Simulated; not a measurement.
# Where V_O (site 2) puts its levels in the gap of AlPO4 (P3_121), part 2 of 2

Charge states of V_O (site 2) in AlPO4 (P3_121), set against the band edges. Model: a cell of 72 host atoms with 1 O taken out.

Place-levels on PBEsol runs: charge-transition levels and formation energies with image-charge correction and potential alignment at the atomic sites.

So far. Step 3 (Levels against the band edges, PBEsol): Under PBEsol the gap is 5.66 eV, (+2/+1) 2.64, (+1/0) 0.46, (0/−1) 6.10 (outside the gap) eV; the steps are inverted, so the lowest state changes at (+2/0) 1.55 eV.

## Step 3: Levels against the band edges, PBEsol (continued)

Chemical potentials of the elements' reference phases, run alike. Formation energy by charge state (elemental references; gap 5.66 eV):

```csv
charge,at valence top (eV),at conduction bottom (eV),correction included (eV)
+2,1.70,13.03,0.84
+1,4.34,10.00,0.30
0,4.80,4.80,0.00
−1,10.89,5.23,0.46
```

Fermi level (eV), lowest formation energy (eV) and a bar from the least value:
```
     0.00       1.70 
     0.51       2.73 ##########
     1.03       3.76 ####################
     1.54       4.79 ##############################
     2.06       4.80 ##############################
     2.57       4.80 ##############################
     3.09       4.80 ##############################
     3.61       4.80 ##############################
     4.12       4.80 ##############################
     4.63       4.80 ##############################
     5.15       4.80 ##############################
     5.66       4.80 ##############################
```

## Step 4: The same at the relaxations' own k-points

The relaxations' own energies give the levels at their sampling, for comparison.

levels.relax_mesh.yaml reads:

```yaml
host:
  run: host.relax.run
states: [qm1_M1.relax.run, q0.relax.run, qp1_M1.relax.run, qp2.relax.run]
chemical_potentials:
  O:
    energy: -558.282649
    dataset: "<sha256 of the dataset>"
```

Launch:

```console
$ dft place-levels levels.relax_mesh.yaml -- --threads 4 --pin off --max-ram 7536MiB
```

Numbers of over 12 decimals in the logs are rounded to 6 here.

Log:

```text
[...]
(0/-1) 6.084 eV above the valence edge, in the conduction band
[...]
formation energy of charge +2: +1.692 eV with the Fermi level at the valence edge
formation energy of charge +1: +4.338 eV with the Fermi level at the valence edge
formation energy of charge 0: +4.802 eV with the Fermi level at the valence edge
formation energy of charge -1: +10.886 eV with the Fermi level at the valence edge
  edges by pbesol, gap 5.664 eV; the host is sampled to repeats of 14.85 Å
[... the lines on each state left out ...]
```

Wall time 0.19 s (4 threads of Intel Xeon Platinum 8259CL at 2.50GHz (Skylake/Cascade Lake), shared host).

Levels between neighbouring charges, in eV above the valence top:

|  | gap (eV) | (+2/+1) | (+1/0) | (0/−1) |
| --- | --- | --- | --- | --- |
| one point at (¼, ¼, ¼) | 5.66 | 2.65 | 0.46 | 6.08 |
| a 2×2×2 shifted mesh | 5.66 | 2.64 | 0.46 | 6.10 |

Going from one point at (¼, ¼, ¼) to a 2×2×2 shifted mesh moves the levels that carry no band-filling term by up to 0.01 eV and formation energies against the elements by up to 0.01 eV.

## Step 5: place-levels, LDA

LDA on the same structure is run to see how far the result rests on the functional, though not on the errors that semilocal functionals share; the sampling changes too, to one point at (¼, ¼, ¼), so differences hold both changes.

qm1_M1.lda/input.yaml reads:

```yaml
crystal:
  checkpoint: "../qm1_M1.relax.run"
  host: checkpoint
total_charge: -1
basis:
  ecutwfc: 420
  xc_grid: 2
hamiltonian:
  xc: lda
kpoints:
  mp_grid: { grid: [1, 1, 1], shift: [0.25, 0.25, 0.25] }
magnetization:
  spin_polarized: true
  initial_magnetization: 1
  spin_locking: { lock_magnetization: hard }
scf:
  occupations: { method: fermi_dirac, width: 0.01 }
  max_iter: 60
output:
  forces: true
  eigenvalues: true
  charged_corrections:
    epsilon: [2.41, 2.41, 2.45]
    static_epsilon: 4.71
    defect_position: [0.707682, 0.645532, 0.397514]
checkpoint:
  write: "../qm1_M1.lda.run"
  compress: false
  write_wavefunctions: false
  write_every: 100000
```

It took 30 s on 4 threads; peak memory 2.6 GiB.

levels.lda.yaml reads:

```yaml
host:
  run: host.lda.run
states: [qm1_M1.lda.run, q0.lda.run, qp1_M1.lda.run, qp2.lda.run]
geometry_from:
  qm1_M1.lda.run: qm1_M1.relax.run
  q0.lda.run: q0.relax.run
  qp1_M1.lda.run: qp1_M1.relax.run
  qp2.lda.run: qp2.relax.run
  host.lda.run: host.relax.run
chemical_potentials:
  O:
    energy: -552.351713
    dataset: "<sha256 of the dataset>"
```

Launch:

```console
$ dft place-levels levels.lda.yaml -- --threads 4 --pin off --max-ram 7536MiB
```

Log:

```text
[...]
(0/-1) 6.221 eV above the valence edge, in the conduction band
[...]
formation energy of charge +2: +1.991 eV with the Fermi level at the valence edge
formation energy of charge +1: +4.811 eV with the Fermi level at the valence edge
formation energy of charge 0: +5.251 eV with the Fermi level at the valence edge
formation energy of charge -1: +11.472 eV with the Fermi level at the valence edge
  edges by lda, gap 5.532 eV; the host is sampled to repeats of 14.85 Å
[... the lines on each state left out ...]
```

The job ended after 0.35 s (4 threads).

Under LDA the gap is 5.53 eV, (+2/+1) 2.82, (+1/0) 0.44, (0/−1) 6.22 (outside the gap) eV; the steps are inverted, so the lowest state changes at (+2/0) 1.63 eV.

## Step 6: The ladder

Levels between neighbouring charges, in eV above each run's own valence top:

|  | gap (eV) | (+2/+1) | (+1/0) | (0/−1) | CPU time a state at this stage (restarts are quicker than cold starts) |
| --- | --- | --- | --- | --- | --- |
| PBEsol, 2×2×2 shifted mesh | 5.66 | 2.64 | 0.46 | 6.10 | 5.1 min |
| LDA on PBEsol structures, (¼, ¼, ¼) | 5.53 | 2.82 | 0.44 | 6.22 | 83 s |

## Step 7: Summary of results

* gap of the host: 5.66 eV (PBEsol)
* level (plus 2/plus 1): 2.64 eV above the valence top, not a change between lowest states
* level (plus 1/0): 0.46 eV above the valence top, not a change between lowest states
* level (0/minus 1): 6.10 eV above the valence top, past the conduction bottom
* level (plus 2/0): 1.55 eV above the valence top
* lowest of the charges placed, just above the valence top (0.02 eV): +2
* lowest of the charges placed, just below the conduction bottom (0.02 eV): 0
* lowest formation energy at mid-gap of the charges run, elemental references: 4.80 eV

In words: Of the charges placed (−1, 0, +1 and +2), the lowest changes at 1.55 eV (+2/0) above the valence top, in a gap of 5.66 eV. (+2/0) passes over charge +1, which lies 1.09 eV above the two there; a lower structure or spin state of it, if missed, would change that. Charges above +2 were not placed, so these runs say nothing of levels that involve them. States placed: +2 at 0 μB; +1 at 1 μB; 0 at 0 μB; −1 at 1 μB. Other spin states or structures, where not listed, weren't placed. Going from one point at (¼, ¼, ¼) to a 2×2×2 shifted mesh moves the levels that carry no band-filling term by up to 0.01 eV and formation energies against the elements by up to 0.01 eV. The program doubts the alignment of potentials for at least one state, a sign that the cell is small. Keep in mind: PBEsol makes the gap too small and tends to spread out bound carriers; where a gas molecule sets a chemical potential or the host's formation energy, its binding is uncorrected.

[Logs are printed without paths, hosts, clocks, repeated set-up lines and the standing remarks that a program may print on its own settings, such as how far it seeks lower states.]

[Hosts, paths, dates, database ids (printed as entryN), source tags and the programs' standing remarks are cut or masked in the printed files.]

[Where a table of states has a column of steps, it counts the stored structures, which are thinned; the runs took as many ionic steps or more.]

[A defect's name tells the site on which it was built; relaxed atoms can leave that site.]

[For some hosts the program warned that the k-mesh of the response run may be too coarse for force constants and the static dielectric constant; such warnings are not shown here.]
